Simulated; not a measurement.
## The substitutional impurity Zn_In in InP (F-43m) at charge 0

Aim: the structure, spin and electronic states of Zn_In in InP (F-43m) with charge 0. The model is a cell of 54 host atoms with 1 In taken out and 1 Zn put in.

Method: plane-wave PAW DFT, r2SCAN and HSE06; relaxation and single points of a defect supercell.

This is a report of a sequence of runs, with most program output left out.

In doubt: the hybrid run may have settled on a false gap or state (step 4), so the values of those runs are not to be relied on.

### 1. The starting structure

The cell holds 54 atoms: 26 In, 27 P and 1 Zn. Cell: a = 12.532 Å, b = 12.532 Å, c = 12.532 Å, α = 60.0°, β = 60.0°, γ = 60.0°. It derives from InP (space group F-43m). Nearest the centre at fractional (0.333, 0.667, 0.667): Zn35 at 0.00 Å, P30 at 2.56 Å, P34 at 2.56 Å, P18 at 2.56 Å, P36 at 2.56 Å, In17 at 4.18 Å, In5 at 4.18 Å, In23 at 4.18 Å.

Structure file:

```xyz
54
Lattice="0.0000 8.8613 8.8613 8.8613 0.0000 8.8613 8.8613 8.8613 0.0000" Properties=species:S:1:pos:R:3 pbc="T T T"
In    0.0000    0.0000    0.0000
P     1.4768    1.4768    1.4768
In    2.9537    2.9537    0.0000
P     4.4307    4.4307    1.4768
In    5.9076    5.9076    0.0000
P     7.3844    7.3844    1.4768
In    2.9537    0.0000    2.9537
P     4.4307    1.4768    4.4307
In    5.9075    2.9537    2.9537
P     7.3845    4.4307    4.4307
In    8.8613    5.9076    2.9537
P    10.3383    7.3844    4.4307
In    5.9076    0.0000    5.9076
P     7.3844    1.4768    7.3844
In    8.8613    2.9537    5.9076
P    10.3383    4.4307    7.3844
In   11.8152    5.9076    5.9076
P    13.2920    7.3844    7.3844
In    0.0000    2.9537    2.9537
P     1.4768    4.4307    4.4307
In    2.9537    5.9075    2.9537
P     4.4307    7.3845    4.4307
In    5.9076    8.8613    2.9537
P     7.3844   10.3383    4.4307
In    2.9537    2.9537    5.9075
P     4.4307    4.4307    7.3845
In    5.9075    5.9075    5.9075
P     7.3845    7.3845    7.3845
In    8.8613    8.8613    5.9075
P    10.3383   10.3383    7.3845
In    5.9076    2.9537    8.8613
P     7.3844    4.4307   10.3383
In    8.8613    5.9075    8.8613
P    10.3383    7.3845   10.3383
Zn   11.8152    8.8613    8.8613
P    13.2920   10.3383   10.3383
In    0.0000    5.9076    5.9076
P     1.4768    7.3844    7.3844
In    2.9537    8.8613    5.9076
P     4.4307   10.3383    7.3844
In    5.9076   11.8152    5.9076
P     7.3844   13.2920    7.3844
In    2.9537    5.9076    8.8613
P     4.4307    7.3844   10.3383
In    5.9075    8.8613    8.8613
P     7.3845   10.3383   10.3383
In    8.8613   11.8152    8.8613
P    10.3383   13.2920   10.3383
In    5.9076    5.9076   11.8152
P     7.3844    7.3844   13.2920
In    8.8613    8.8613   11.8152
P    10.3383   10.3383   13.2920
In   11.8152   11.8152   11.8152
P    13.2920   13.2920   13.2920
```

The host's dielectric constants go in as inputs: 11.88 for the electrons alone, 14.87 with the ions, computed on the host (DFPT, PBEsol).

The cell's shortest repeat is 12.5 Å.

The run is spin-polarised, with the moment locked to 1 μB.

### 2. Relaxing the atoms, r2SCAN

Each atom starts 0.05 Å or so off its site in a random direction: a symmetric start keeps its symmetry, and would miss off-centre moves and Jahn–Teller distortions. Forces are taken on a 2×2×2 shifted mesh. The electron count is odd, so at least one spin is unpaired; this run locks the moment at 1 μB.

q0_M1.relax/input.yaml reads:

```yaml
crystal:
  lattice:
    - [0.0, 2.95377733, 2.95377733]
    - [2.95377733, 0.0, 2.95377733]
    - [2.95377733, 2.95377733, 0.0]
  atoms:
    - { symbol: In, position: [0.0, 0.0, 0.0] }
    - { symbol: P, position: [0.25, 0.25, 0.25] }
  supercell: [3, 3, 3]
  defects: [{ substitution: { at: 34, symbol: Zn } }]
basis:
  ecutwfc: 500
  xc_grid: 2
hamiltonian:
  xc: r2scan
  pseudopotentials: { kind: paw, paw: { folder: soft_1 } }
kpoints:
  mp_grid: { grid: [2, 2, 2], shift: [0.5, 0.5, 0.5] }
magnetization:
  spin_polarized: true
  initial_magnetization: 1
  spin_locking: { lock_magnetization: hard }
scf:
  occupations: { method: fixed }
  max_iter: 80
output:
  forces: true
  charged_corrections:
    epsilon: 11.88
    static_epsilon: 14.87
    defect_position: [0.333333, 0.666667, 0.666667]
relax:
  f_tol: 0.02
  max_steps: 60
  random_displacement: { amplitude: 0.05, seed: 2684 }
checkpoint:
  write: "../q0_M1.relax.run"
  compress: false
  write_wavefunctions: true
  write_every: 100000
```

Launch:

```console
> dft run input.yaml --threads 32 --pin off --max-ram 84787MiB --backend cuda --events-out ev --progress --plain --runs-dir out --max-vram 78GiB
```

Run time: 23 s. Hardware: 1 × NVIDIA GB200 with 32 threads of Arm Neoverse V2, shared host; peak memory 6 GiB; 1.8 min of CPU time.

Step by step:

| step | energy less that of the first step (eV) | largest force component (eV/Å) |
| --- | --- | --- |
| 1 | 0.0000 | 1.0896 |
| 2 | -0.8318 | 0.3029 |
| 3 | -0.9427 | 0.0505 |
| 4 | -0.9440 | 0.0161 |
| 5 | -0.9441 | 0.0041 |
| 6 | -0.9441 | 0.0008 |

The atoms that moved most (Å, from the sites as typed, ahead of the random displacement, the mean shift of all atoms taken out):

| atom | dx | dy | dz | length |
| --- | --- | --- | --- | --- |
| P36 | -0.083 | -0.085 | -0.084 | 0.145 |
| P30 | 0.079 | -0.085 | 0.079 | 0.140 |
| P34 | 0.080 | 0.077 | -0.084 | 0.139 |
| P18 | -0.084 | 0.077 | 0.080 | 0.139 |
| In29 | 0.034 | 0.028 | 0.034 | 0.056 |
| In33 | 0.035 | 0.035 | 0.026 | 0.056 |
| In17 | 0.026 | 0.035 | 0.035 | 0.056 |
| In23 | -0.031 | 0.030 | -0.031 | 0.053 |

The largest force component ends at 0.0008 eV/Å, within the tolerance of 0.02 eV/Å. The energy fell by 0.94 eV, counted from the randomly displaced start.

Neighbours of Zn35 at the end:

| atom | distance (Å) |
| --- | --- |
| P36 | 2.401 |
| P30 | 2.418 |
| P34 | 2.424 |
| P18 | 2.426 |
| In53 | 4.123 |
| In31 | 4.124 |
| In23 | 4.126 |
| In47 | 4.128 |
| In25 | 4.129 |
| In51 | 4.129 |
| In13 | 4.131 |
| In21 | 4.134 |
| In5 | 4.134 |
| In29 | 4.136 |
| In33 | 4.139 |
| In17 | 4.139 |

### 3. Single point on the relaxed structure

This run also reports how far each state near the gap is spread, and the spin density at the nuclei.

q0_M1.semi/input.yaml reads:

```yaml
crystal:
  checkpoint: "../q0_M1.relax.run"
  host: checkpoint
basis:
  ecutwfc: 500
  xc_grid: 2
hamiltonian:
  xc: r2scan
  pseudopotentials: { kind: paw, paw: { folder: soft_1 } }
kpoints:
  mp_grid: { grid: [2, 2, 2], shift: [0.5, 0.5, 0.5] }
magnetization:
  spin_polarized: true
  initial_magnetization: 1
  spin_locking: { lock_magnetization: hard }
scf:
  occupations: { method: fixed }
  max_iter: 80
output:
  forces: true
  charged_corrections:
    epsilon: 11.88
    static_epsilon: 14.87
    defect_position: [0.333333, 0.666667, 0.666667]
  eigenvalues: true
  eigenstates: { localisation: true }
  efg: {}
checkpoint:
  read: "../q0_M1.relax.run"
  write: "../q0_M1.semi.run"
  compress: false
  write_wavefunctions: false
  write_every: 100000
```

Run time: 9.1 s. Hardware: 1 × NVIDIA GB200 with 32 threads; peak memory 3.7 GiB; 2 min of CPU time.

States next to the filling edge at the first k-point, on the run's own zero (eigenstates.tsv). The participation number counts the atoms that a state is spread over, of 54; bands count from 0.

| spin | band | energy (eV) | occupation | participation | largest share on | share |
| --- | --- | --- | --- | --- | --- | --- |
| down | 236 | 5.699 | 1.00 | 36.2 | P26 | 0.04 |
| down | 237 | 5.746 | 1.00 | 35.2 | P30 | 0.07 |
| down | 238 | 5.752 | 1.00 | 35.3 | P18 | 0.06 |
| down | 239 | 5.947 | 1.00 | 39.5 | P30 | 0.06 |
| down | 240 | 5.961 | 1.00 | 39.4 | P18 | 0.05 |
| down | 241 | 6.417 | 1.00 | 37.0 | P30 | 0.06 |
| down | 242 | 6.432 | 0.00 | 36.7 | P18 | 0.06 |
| down | 243 | 8.101 | 0.00 | 53.3 | P2 | 0.02 |
| down | 244 | 8.305 | 0.00 | 53.2 | In9 | 0.02 |
| down | 245 | 8.564 | 0.00 | 53.3 | In9 | 0.02 |
| down | 246 | 8.791 | 0.00 | 49.6 | In23 | 0.03 |
| up | 237 | 5.693 | 1.00 | 34.9 | P18 | 0.06 |
| up | 238 | 5.697 | 1.00 | 35.2 | P30 | 0.07 |
| up | 239 | 5.898 | 1.00 | 40.2 | P18 | 0.05 |
| up | 240 | 5.905 | 1.00 | 40.1 | P30 | 0.05 |
| up | 241 | 6.362 | 1.00 | 37.8 | P18 | 0.05 |
| up | 242 | 6.371 | 1.00 | 37.8 | P30 | 0.05 |
| up | 243 | 8.089 | 0.00 | 53.4 | P2 | 0.02 |
| up | 244 | 8.304 | 0.00 | 53.2 | In9 | 0.02 |
| up | 245 | 8.561 | 0.00 | 53.3 | In9 | 0.03 |
| up | 246 | 8.772 | 0.00 | 49.6 | In53 | 0.03 |
| up | 247 | 8.776 | 0.00 | 49.2 | In23 | 0.03 |

The largest moments in the atoms' spheres: P18 0.04, P34 0.04, P30 0.04, P36 0.03, P50 0.03, P42 0.03 μB.

Contact couplings A = (2/3) μ0 ge μB gN μN ρs / (2S h), for each element's most abundant magnetic isotope:

| atom | isotope | distance from the centre (Å) | contact spin density (e/Å³) | A (MHz) |
| --- | --- | --- | --- | --- |
| In51 | 115In | 4.13 | -0.376 | -54.9 |
| In13 | 115In | 4.13 | -0.375 | -54.8 |
| In47 | 115In | 4.13 | -0.357 | -52.2 |
| In5 | 115In | 4.14 | -0.354 | -51.8 |
| In25 | 115In | 4.13 | -0.352 | -51.4 |
| In21 | 115In | 4.13 | -0.350 | -51.1 |
| In53 | 115In | 4.14 | -0.341 | -49.7 |
| In17 | 115In | 4.12 | -0.339 | -49.4 |
| In31 | 115In | 4.14 | -0.337 | -49.2 |
| In33 | 115In | 4.12 | -0.335 | -48.9 |

### 4. Levels and charges at this geometry, HSE06

Exact exchange opens the gap and lessens the self-interaction that spreads bound carriers; this run is a single point, since a relaxation would cost many times more. This run also reports how far each state near the gap is spread, and the spin density at the nuclei.

q0_M1.hybm/input.yaml, as its differences from q0_M1.semi/input.yaml of step 3:

```diff
@@ -4,6 +4,6 @@
 basis:
-  ecutwfc: 500
+  ecutwfc: 420
   xc_grid: 2
 hamiltonian:
-  xc: r2scan
+  xc: hse06
   pseudopotentials: { kind: paw, paw: { folder: soft_1 } }
@@ -28,4 +28,3 @@
 checkpoint:
-  read: "../q0_M1.relax.run"
-  write: "../q0_M1.semi.run"
+  write: "../q0_M1.hybm.run"
   compress: false
```

The job ended after 63 s (1 × NVIDIA GB200 with 32 threads; peak memory 5.9 GiB).

Under HSE06 at a 2×2×2 shifted mesh the largest force component on this structure is 0.10 eV/Å.

The largest moments in the atoms' spheres: P18 0.04, P34 0.04, P30 0.04, P36 0.03, P50 0.03, P42 0.03 μB.

Contact couplings A = (2/3) μ0 ge μB gN μN ρs / (2S h), for each element's most abundant magnetic isotope:

| atom | isotope | distance from the centre (Å) | contact spin density (e/Å³) | A (MHz) |
| --- | --- | --- | --- | --- |
| In51 | 115In | 4.13 | -0.530 | -77.4 |
| In13 | 115In | 4.13 | -0.528 | -77.1 |
| In47 | 115In | 4.13 | -0.493 | -71.9 |
| In5 | 115In | 4.14 | -0.484 | -70.7 |
| In25 | 115In | 4.13 | -0.481 | -70.3 |

From the caveats of place-levels on the HSE06 run of this state at a 2×2×2 shifted mesh, each cut to its opening words:

- charge 0 (1 μB): a band-filling correction moves a carrier to the host's band edge, which changes its energy by -0.004 eV
- charge 0 (1 μB): filled levels lie above empty ones at the fixed electron count
- charge 0 (1 μB): flagged: frontier gap under zero transfer term shift
- charge 0 (1 μB): flagged: stability check not made

### 5. Results

| Property | Result |
| --- | --- |
| charge | 0 |
| total moment | 1.00 μB, locked in the input |
| energy gained in the first finished relaxation of this state as set up | 0.94 eV, from the randomly displaced start |
| largest displacement from the ideal sites (r2SCAN) | 0.15 Å |
| neighbours of Zn35 (r2SCAN) | P 2.40, P 2.42, P 2.42, P 2.43, In 4.12, In 4.12, In 4.13, In 4.13, In 4.13, In 4.13, In 4.13, In 4.13, In 4.13, In 4.14 Å |
| move of Zn35 off its site | 0.01 Å |
| states at the filling edge (r2SCAN, 2×2×2 shifted mesh) | highest filled above lowest empty |
| largest moment in an atom's sphere (r2SCAN, 2×2×2 shifted mesh) | 0.04 μB on P18, 2.4 Å from the centre; 1 other comes within a tenth of that |
| states at the filling edge (HSE06, 2×2×2 shifted mesh) | highest filled above lowest empty |
| largest moment in an atom's sphere (HSE06, 2×2×2 shifted mesh) | 0.04 μB on P18, 2.4 Å from the centre; 1 other comes within a tenth of that |

In words: At charge 0 the cell relaxes by 0.94 eV from its start (a figure that depends in part on that start) in its first finished relaxation; after the last one (r2SCAN) atoms stand up to 0.15 Å from the ideal sites. place-levels (HSE06) holds charge 0 at 1 μB, and puts (+1/0) at 0.00 eV (with band filling) (no change of the lowest state) and (0/−1) at -0.03 eV (with band filling) (no change of the lowest state) above the valence top, with a gap of 1.34 eV. The energy fell by 0.944 eV from the randomly displaced start; against the sites as typed, P36 ends farthest off, by 0.15 Å, once the mean shift is taken out. Under r2SCAN at a 2×2×2 shifted mesh, the highest filled level lies above the lowest empty one, over k-points or spin channels, which fixed occupations don't describe. Under r2SCAN at a 2×2×2 shifted mesh, the place-levels run that reads this state adds a band-filling term of -0.04 eV, which it does where it finds carriers beyond a band edge of the host. Under r2SCAN the spin or a carrier reads as spread out; as far as it is, those hyperfine couplings shrink as the cell grows and aren't those of a centre alone. Under HSE06 at a 2×2×2 shifted mesh, the highest filled level lies above the lowest empty one, over k-points or spin channels, which fixed occupations don't describe. Under HSE06 the spin or a carrier reads as spread out; as far as it is, those hyperfine couplings shrink as the cell grows and aren't those of a centre alone. Keep in mind (r2SCAN results): r2SCAN makes the gap too small and tends to spread out bound carriers; spin–orbit coupling, which can matter with heavy atoms, is left out.

[Logs are printed without paths, hosts, clocks, repeated set-up lines and the standing remarks that a program may print on its own settings, such as how far it seeks lower states.]

[Hosts, paths, dates, database ids (printed as entryN), source tags and the programs' standing remarks are cut or masked in the printed files.]

[A defect's name tells the site on which it was built; relaxed atoms can leave that site.]

[For some hosts the program warned that the k-mesh of the response run may be too coarse for force constants and the static dielectric constant; such warnings are not shown here.]
